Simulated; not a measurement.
# Cost against accuracy in the optics of ZnCl2 (model structure)

How far do the settings move the optical read-outs of ZnCl2 (model structure)? The cell was made here by substitution or stacking, whether or not such a phase is known.

Calculated with an electronic-structure code; DFT, PBE, plane-wave PAW, default files, scalar-relativistic, independent-particle optical response without local fields.

In doubt: masses and optical values from hybrid runs of this build are listed as unsure, which bears on optical spectra.

## Step 1: Set-up

The cell holds 3 atoms: 1 Zn and 2 Cl. Its edges and angles: a = 3.845 Å, b = 3.845 Å, c = 29.223 Å, α = 90.0°, β = 90.0°, γ = 90.0°. All Cd replaced by Zn in a single layer of CdCl2. Vacuum lies along c. The height across the vacuum is the one that the program set for its solve, not the one typed.

## Step 2: Relaxation

The structure was built or cut out here, so it is relaxed before any spectrum is computed.

This step: DFT, PBE, plane-wave PAW, default files, scalar-relativistic, relaxation.

Contents of input.yaml:

```yaml
crystal:
  lattice:
    - [3.84510414, 0.0, 0.0]
    - [0.0, 3.84510414, 0.0]
    - [0.0, 0.0, 18.87485745]
  atoms:
    - { symbol: Zn, position: [0.0, 0.0, 0.5] }
    - { symbol: Cl, position: [0.5, 0.0, 0.42817726] }
    - { symbol: Cl, position: [0.0, 0.5, 0.57182274] }
  periodic: [true, true, false]
kpoints:
  mp_grid: { grid: [7, 7, 1] }
scf:
  occupations: { method: fermi_dirac, width: 0.05 }
hamiltonian:
  xc: pbe
  pseudopotentials: { kind: paw }
output:
  forces: true
  stress: true
relax:
  f_tol: 0.02
  max_steps: 50
  cell: {}
```

Run with:

```sh
$ dft run input.yaml --threads 4 --pin off --max-ram 8192MiB --backend cpu --events-out ev --progress --plain --runs-dir out
```

Numbers of over 12 decimals in the logs are rounded to 6 here.

The program printed:

```text
[...]
--- Relaxed structure (4 steps of the walk, 4 accepted, 1 SCFs on fresh bases) ---
  F+E_penalty+E_count = -5481.47840663 eV   max|allowed force component| = 1.542e-2 eV/Å   (the final SCF, on the basis selected at the relaxed cell)
  cell:  # Å, volume = 406.8190 Å³
    - [3.731138, 0, 0]
    - [0, 3.731138, 0]
    - [0, 0, 29.222576]
  atoms:
    - { symbol: Zn, position: [0, 0, 0.322950] }
    - { symbol: Cl, position: [0.5, 0, 0.276635] }
    - { symbol: Cl, position: [0, 0.5, 0.369265] }
[key lines of the parts left out:]
SCF converged after 7 iterations
Free energy (F): -5481.478407 eV
Fermi energy:    -5.626171 eV
P = ½ c Tr σ = -0.0145 N/m
```

Wall time 5.1 s (4 threads of Intel Xeon 6975P-C (Granite Rapids), shared host); peak memory 0.66 GiB.

With the open boundary the program solves in a cell lengthened to 29.2 Å along the normal; volumes below are of that cell.

Step by step:

```csv
step,energy less that of the first step (eV),largest force component (eV/Å),volume (Å³)
1,0.0000,0.3199,432.05
2,-0.0249,0.1203,425.43
3,-0.0374,0.0764,413.29
4,-0.0405,0.0151,406.82
5*,-0.0395,0.0154,406.82
```

Relaxation steps marked * repeat the geometry before them on a plane-wave basis chosen anew for their cell, so energy and pressure can jump there.

The run keeps the 8 symmetry operations that it works with, so distortions that break them were not tested.

```csv
cell as run,before,after,change
a (Å),3.845,3.731,-3.0 %
b (Å),3.845,3.731,-3.0 %
```

Final coordinates:

```
Zn Cl
1.0
     3.73114    0.00000    0.00000
     0.00000    3.73114    0.00000
     0.00000    0.00000   29.22258
Zn Cl
1 2
Direct
  0.00000 0.00000 0.32295
  0.50000 0.00000 0.27664
  0.00000 0.50000 0.36926
```

The relaxation ends with a largest force component of 0.015 eV/Å.

## Step 3: Spectrum

With the density converged, the vertical transitions are summed over the zone.

This step: DFT, PBE, plane-wave PAW, default files, scalar-relativistic, independent-particle optical response without local fields.

Contents of input.yaml:

```yaml
crystal:
  lattice:
    - [3.7311383415, 0.0, 0.0]
    - [0.0, 3.7311383415, 0.0]
    - [0.0, 0.0, 17.71]
  atoms:
    - { symbol: Zn, position: [0.0, 0.0, 0.5] }
    - { symbol: Cl, position: [0.5, 0.0, 0.4235775731] }
    - { symbol: Cl, position: [0.0, 0.5, 0.5764224269] }
kpoints:
  mp_grid: { grid: [7, 7, 1] }
scf:
  occupations: { method: fixed }
hamiltonian:
  xc: pbe
  pseudopotentials: { kind: paw }
output:
  optics:
    e_range: [0, 20]
    de: 0.05
    sigma: 0.15
    nscf_kmesh: { grid: [14, 14, 1] }
    bands: { spectra_wanted_up_to: 20 }
```

The program printed:

```text
[...]
Crystal: 3 atoms, lattice volume = 246.548 Å³
Basis set: ecut = 420 eV, 4819 PW (Γ)
Bands: 17, of which v1, the nominal top of the filled ones, is band 13 counted from 1 (12 counted from 0)
[...]
k-points: 10 of 49
[...]
SCF 1 converged in 9 iterations: F = -5481.478434 eV  dr2 = 4.96e-12
[...]
SCF converged after 9 iterations
Free energy (F): -5481.478434 eV
[...]
Fermi energy:    -4.997071 eV
[...]
(head of the table of spectra)
# eps_inf(xx yy zz) = 1.750527 1.750527 1.712971
# eps_inf_bands = all
# eps_inf_summed_bands(xx yy zz) = 1.736366 1.736366 1.698967
# eps_inf_completed(xx yy zz) = 1.750527 1.750527 1.712971
# k_sum = mesh_cells
# eps2_relative_error = 0.0004
# eps_inf_relative_error = 0.0044
# f_sum_n_eff(xx yy zz) = 14.397788 14.397788 14.440028 of n_electrons = 26.000000
# f_sum_n_eff_momentum_only(xx yy zz) = 18.326901 18.326901 18.412087
# n_bands = 78
# n_bands_set_by = photon_energy
# valid_up_to_ev = 26.517002
# evaluated_top_ev = 44.200000
# all_electron_strengths = true
# band_completion = completed
# lanczos_steps = 6
# wanted_up_to_ev = 20.000000
# change_inside_cells = 0.0002 (estimated)
```

Wall time 15 s (4 threads); peak memory 1.1 GiB.

Numbers from this step:

```
static polarisability along x                         : 1.058 Å
onset (0.5 % absorbance, or the direct gap if higher) : 4.251 eV
strongest absorbance peak                             : 10.66 eV
peak absorbance                                       : 15.58 %
least direct gap on the mesh                          : 4.251 eV
bands summed                                          : 78
spectra valid up to                                   : 26.52 eV
program's estimate of the k-sum error in Im epsilon   : 0.04 %
electrons in the f-sum                                : 14.40
```

The absorbance of the free sheet, E ∥ x or y has structure finer than the step of the table below, so its rows give means over 0.5 eV, whole bins alone (the curve runs from 0 to 20 eV). Peaks (eV: height): 6.10: 8.44, 8.50: 11.9, 9.60: 11.6, 10.65: 15.6, 13.15: 8.41.

Table of absorbance of the free sheet, E ∥ x or y by photon energy; means over each step:

```csv
photon energy (eV),"absorbance of the free sheet, E ∥ x or y (%)"
3.5,0
4.0,0.119
4.5,1.28
5.0,1.51
5.5,1.87
6.0,5.94
6.5,4.51
7.0,3.17
7.5,5.48
8.0,8.47
8.5,11.1
9.0,7.30
9.5,10.5
10.0,9.36
10.5,13.4
11.0,13.0
11.5,9.77
12.0,6.47
12.5,6.69
13.0,8.08
13.5,6.53
14.0,5.16
14.5,4.82
15.0,4.05
15.5,4.05
16.0,3.77
16.5,3.78
17.0,3.83
17.5,4.13
18.0,3.58
18.5,3.45
19.0,3.13
19.5,2.94
```

## Step 4: Hybrid HSE06

A hybrid functional mixes in exact exchange, which opens the gap towards quasiparticle values at a higher cost.

This step: DFT, HSE06, plane-wave PAW, default files, scalar-relativistic, independent-particle optical response without local fields.

Edit input.yaml of step 3 so:

```diff
@@ -10,7 +10,8 @@
 kpoints:
-  mp_grid: { grid: [7, 7, 1] }
+  mp_grid: { grid: [4, 4, 1] }
 scf:
   occupations: { method: fixed }
+  n_extra_bands: 16
 hamiltonian:
-  xc: pbe
+  xc: hse06
   pseudopotentials: { kind: paw }
@@ -21,3 +22,3 @@
     sigma: 0.15
-    nscf_kmesh: { grid: [14, 14, 1] }
-    bands: { spectra_wanted_up_to: 20 }
+    nscf_kmesh: { grid: [6, 6, 1] }
+    bands: scf
```

The program printed:

```text
[...]
Crystal: 3 atoms, lattice volume = 246.548 Å³
Basis set: ecut = 420 eV, 4819 PW (Γ)
Bands: 29, of which v1, the nominal top of the filled ones, is band 13 counted from 1 (12 counted from 0)
[...]
k-points: 6 of 16
[...]
SCF 4 converged in 4 iterations: F = -5482.993480 eV  dr2 = 1.45e-12
[...]
Free energy (F): -5482.993480 eV
[...]
Fermi energy:    -6.031757 eV
[...]
(head of the table of spectra)
# eps_inf(xx yy zz) = 1.525696 1.525696 1.499145
# eps_inf_bands = summed_by_request
# eps_inf_summed_bands(xx yy zz) = 1.525696 1.525696 1.499145
# k_sum = mesh_points (a hybrid's exchange is known at the k-points alone)
# f_sum_n_eff(xx yy zz) = 11.602632 11.602632 11.436723 of n_electrons = 26.000000
# f_sum_n_eff_momentum_only(xx yy zz) = 10.856240 10.856240 10.678962
# n_bands = 29
# valid_up_to_ev = 11.682015
# loss_band_truncation_warned_of = loss_summed_bands_xx loss_summed_bands_yy loss_summed_bands_zz
# evaluated_top_ev = 32.400000
# all_electron_strengths = true
```

It took 1.7 min on 4 threads; peak memory 2.1 GiB; 6.3 min of CPU time.

Numbers from this step:

```
static polarisability along x : 0.7409 Å
least direct gap on the mesh  : 5.800 eV
bands summed                  : 29
spectra valid up to           : 11.68 eV
electrons in the f-sum        : 11.60
```

The sum runs over mesh points 0.28 Å⁻¹ apart with no interpolation, so peaks are partly noise of the mesh and static values carry its error.

The runs together. Absorbance of the free sheet against photon energy; read off at these points:

```csv
photon energy (eV),base run (%),hybrid HSE06 (%)
3.0,0,0
4.0,0.0122,0
5.0,1.52,0
6.0,6.63,0.335
7.0,3.03,2.38
8.0,8.68,2.09
8.5,11.9,3.19
9.0,6.57,8.44
9.6,11.6,7.39
9.8,9.34,13.6
10.0,8.88,12.2
10.6,15.2,12.2
11.0,12.8,8.72
12.0,6.27,-
13.0,7.92,-
13.2,8.28,-
14.0,4.96,-
15.0,3.95,-
16.0,3.73,-
17.0,3.91,-
18.0,3.51,-
19.0,3.18,-
20.0,3.50,-
```

The static polarisability goes from 1.06 to 0.741 Å and the least direct gap goes from 4.25 to 5.80 eV, at 6.7 times the base run's time. Part of this change is the error of a sum at mesh points without interpolation, not the method.

## Step 5: Cutoff, 300 eV

The plane-wave cutoff bounds the basis of the wave functions.

This step: DFT, PBE, plane-wave PAW, default files, scalar-relativistic, independent-particle optical response without local fields.

Edit input.yaml of step 4 so:

```diff
@@ -10,9 +10,10 @@
 kpoints:
-  mp_grid: { grid: [4, 4, 1] }
+  mp_grid: { grid: [7, 7, 1] }
 scf:
   occupations: { method: fixed }
-  n_extra_bands: 16
 hamiltonian:
-  xc: hse06
+  xc: pbe
   pseudopotentials: { kind: paw }
+basis:
+  ecutwfc: 300
 output:
@@ -22,3 +23,3 @@
     sigma: 0.15
-    nscf_kmesh: { grid: [6, 6, 1] }
-    bands: scf
+    nscf_kmesh: { grid: [14, 14, 1] }
+    bands: { spectra_wanted_up_to: 20 }
```

The program printed:

```text
Warning: basis.ecutwfc = 300 eV is below the records' recommended 420 eV, and the density's cutoff is lower with it unless basis.ecutrho_ratio is high enough to keep the records' density cutoff: compare with a run at a higher cutoff
[...]
Crystal: 3 atoms, lattice volume = 246.548 Å³
Basis set: ecut = 300 eV, 2947 PW (Γ)
Bands: 17, of which v1, the nominal top of the filled ones, is band 13 counted from 1 (12 counted from 0)
[...]
k-points: 10 of 49
[...]
SCF 1 converged in 9 iterations: F = -5481.348317 eV  dr2 = 5.74e-12
[...]
SCF converged after 9 iterations
Free energy (F): -5481.348317 eV
[...]
Fermi energy:    -5.004135 eV
[...]
(head of the table of spectra)
# eps_inf(xx yy zz) = 1.747211 1.747211 1.710190
# eps_inf_bands = all
# eps_inf_summed_bands(xx yy zz) = 1.733168 1.733168 1.696301
# eps_inf_completed(xx yy zz) = 1.747211 1.747211 1.710190
# k_sum = mesh_cells
# eps2_relative_error = 0.0004
# eps_inf_relative_error = 0.0045
# f_sum_n_eff(xx yy zz) = 14.364377 14.364377 14.405667 of n_electrons = 26.000000
# f_sum_n_eff_momentum_only(xx yy zz) = 18.319540 18.319540 18.404285
# n_bands = 78
# n_bands_set_by = photon_energy
# valid_up_to_ev = 26.500944
# evaluated_top_ev = 44.150000
# all_electron_strengths = true
# band_completion = completed
# lanczos_steps = 5
# wanted_up_to_ev = 20.000000
# change_inside_cells = 0.0002 (estimated)
```

The job ended after 14 s (4 threads; peak memory 0.9 GiB; 54 s of CPU time).

Read-outs, printed or worked out from the files:

```
static polarisability along x                         : 1.053 Å
onset (0.5 % absorbance, or the direct gap if higher) : 4.262 eV
strongest absorbance peak                             : 10.67 eV
peak absorbance                                       : 15.92 %
least direct gap on the mesh                          : 4.262 eV
bands summed                                          : 78
spectra valid up to                                   : 26.50 eV
electrons in the f-sum                                : 14.36
```

The absorbance of the free sheet has structure finer than the step of the table below, so its rows give means over 0.5 eV, whole bins alone (the curve runs from 0 to 20 eV). Peaks (eV: height): base run 6.10: 8.44, 8.50: 11.9, 9.60: 11.6, 10.65: 15.6, 13.15: 8.41; cutoff, 300 eV 6.15: 8.51, 8.50: 11.8, 9.65: 11.6, 10.65: 15.9, 13.15: 8.46.

The runs together. Table of absorbance of the free sheet by photon energy; means over each step:

```csv
photon energy (eV),base run (%),"cutoff, 300 eV (%)"
3.5,0,0
4.0,0.119,0.104
4.5,1.28,1.26
5.0,1.51,1.50
5.5,1.87,1.85
6.0,5.94,5.80
6.5,4.51,4.68
7.0,3.17,3.20
7.5,5.48,5.46
8.0,8.47,8.38
8.5,11.1,11.1
9.0,7.30,7.26
9.5,10.5,10.3
10.0,9.36,9.12
10.5,13.4,13.3
11.0,13.0,13.2
11.5,9.77,9.94
12.0,6.47,6.43
12.5,6.69,6.53
13.0,8.08,8.05
13.5,6.53,6.62
14.0,5.16,5.09
14.5,4.82,4.82
15.0,4.05,4.12
15.5,4.05,4.04
16.0,3.77,3.76
16.5,3.78,3.81
17.0,3.83,3.79
17.5,4.13,4.04
18.0,3.58,3.62
18.5,3.45,3.45
19.0,3.13,3.10
19.5,2.94,2.90
```

The static polarisability goes from 1.06 to 1.05 Å, the least direct gap goes from 4.25 to 4.26 eV, the onset goes from 4.25 to 4.26 eV and the strongest peak stays at 10.7 eV, at about the same cost.

## Step 6: The ladder

Times are for 4 threads of Intel Xeon 6975P-C (Granite Rapids), shared host. The series side by side:

```csv
no.,run,static polarisability along x (Å),least direct gap on the mesh (eV),time,memory (GiB)
1,spectrum,1.058,4.251,15 s,1.1
2,hybrid HSE06 (k not converged),0.7409,5.800,1.7 min,2.1
3,"cutoff, 300 eV",1.053,4.262,14 s,0.90
```

## Step 7: Results

```json
{
 "static polarisability along x": "1.06 Å",
 "onset (0.5 % absorbance, or the direct gap if higher)": "4.25 eV",
 "strongest absorbance peak": "10.7 eV",
 "peak absorbance": "15.6 %"
}
```

The static polarisability moves most in “hybrid HSE06” (-30 %, partly through the sum over k). It changes by under 1 % in “cutoff, 300 eV”. In the base run the highest peak of the absorbance is 15.6 % of normally incident light, at 10.66 eV (E ∥ x, up to 20 eV). Across the runs of step 6 the static polarisability along x runs from 0.741 Å (hybrid HSE06 (k not converged)) to 1.06 Å (spectrum), while the wall time spans a factor of 7.1. Excitons and phonon-assisted transitions are missing, and so are local fields; PBE gaps are as a rule too small, which pulls the onset down and the polarisability up. In the base run ε includes the program's bounded estimate of what the bands above those summed add. In the base run the cell is 17.7 Å high, and the in-plane polarisability is (ε − 1) times that height over 4π; a run in another cell uses its own height.

[Logs are printed without paths, hosts, clocks, repeated set-up lines and the standing remarks that a program may print on its own settings, such as how far it seeks lower states.]

[Hosts, paths, dates, database ids (printed as entryN), source tags and the programs' standing remarks are cut or masked in the printed files.]
